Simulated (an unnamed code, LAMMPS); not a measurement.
# Settings and their price: amorphous 41Ga2O3-59SiO2 (mol %) (111 atoms)

Density of this cell: 4.23 g/cm³. The cell holds 111 atoms: 24 Ga, 17 Si and 70 O. Cell: a = 10.870 Å, b = 10.870 Å, c = 10.870 Å, α = 90.0°, β = 90.0°, γ = 90.0°. 111 atoms (24 Fe, 17 Si, 70 O) placed at random at 3.3 g/cm³, melted at 5000 K for 10 ps at fixed volume with the Morse and Coulomb pair potential with partial charges (Pedone, Malavasi, Menziani, Cormack and Segre, J. Phys. Chem. B 110, 11780 (2006)). Quenched from 5000 K to 300 K at 50 K/ps and fixed volume, held 10 ps at zero pressure, then minimised at fixed cell. Then Fe was replaced by Ga and the cell scaled by 1.005 (the potential has no terms for the new elements, so the cell is a start for a DFT relaxation).

Geometry: as in the input.

Reference run: Kohn-Sham DFT, PBE, PAW (set soft_2), plane waves (unnamed code), cutoff 420 eV, Γ point, fixed occupations.

* r.m.s. force component: 0.9693 eV/Å
* pressure: 4.878 GPa
* gap (highest filled to lowest empty level): 1.737 eV
* SCF cycles: 10
* time: 36 s on 4 threads of Arm Neoverse V1, shared host

Q: Estimate how much each variant changes the results, and its time and memory.
- functional HSE06
- functional r2SCAN (500 eV)
- functional LDA
- functional PBEsol

Differences are against the plane-wave reference (Kohn-Sham DFT, PBE, PAW (set soft_2), plane waves), whose r.m.s. force component is 0.969 eV/Å. Times are for 4 threads of Arm Neoverse V1, shared host. The reference's time includes grids, which some other runs skip.

| run | Δ force, r.m.s. (meV/Å) | share of r.m.s. force (%) | Δ pressure (GPa) | Δ gap (eV) | cycles | time | host memory (GiB) |
| --- | --- | --- | --- | --- | --- | --- | --- |
| reference | - | - | - | - | 10 | 36 s | 2.0 |
| functional HSE06 | 157 | 16.1 | -6.89 | 1.69 | 20 | 10 min | 5.2 |
| functional r2SCAN (500 eV) | 119 | 12.3 | -6.79 | 0.546 | 11 | 70 s | 3.8 |
| functional LDA | 141 | 14.6 | -10.2 | -0.0979 | 12 | 35 s | 1.9 |
| functional PBEsol | 60.7 | 6.27 | -4.86 | -0.0478 | 11 | 35 s | 2.0 |

Among the changes of functional, dispersion, potentials or spin set against this reference, functional HSE06 moves the forces most, by 157 meV/Å r.m.s. (16 %). The gap changes by +1.69 eV with HSE06. 

[Hosts, paths, dates, database ids (printed as entryN), source tags and the programs' standing remarks are cut or masked in the printed files.]
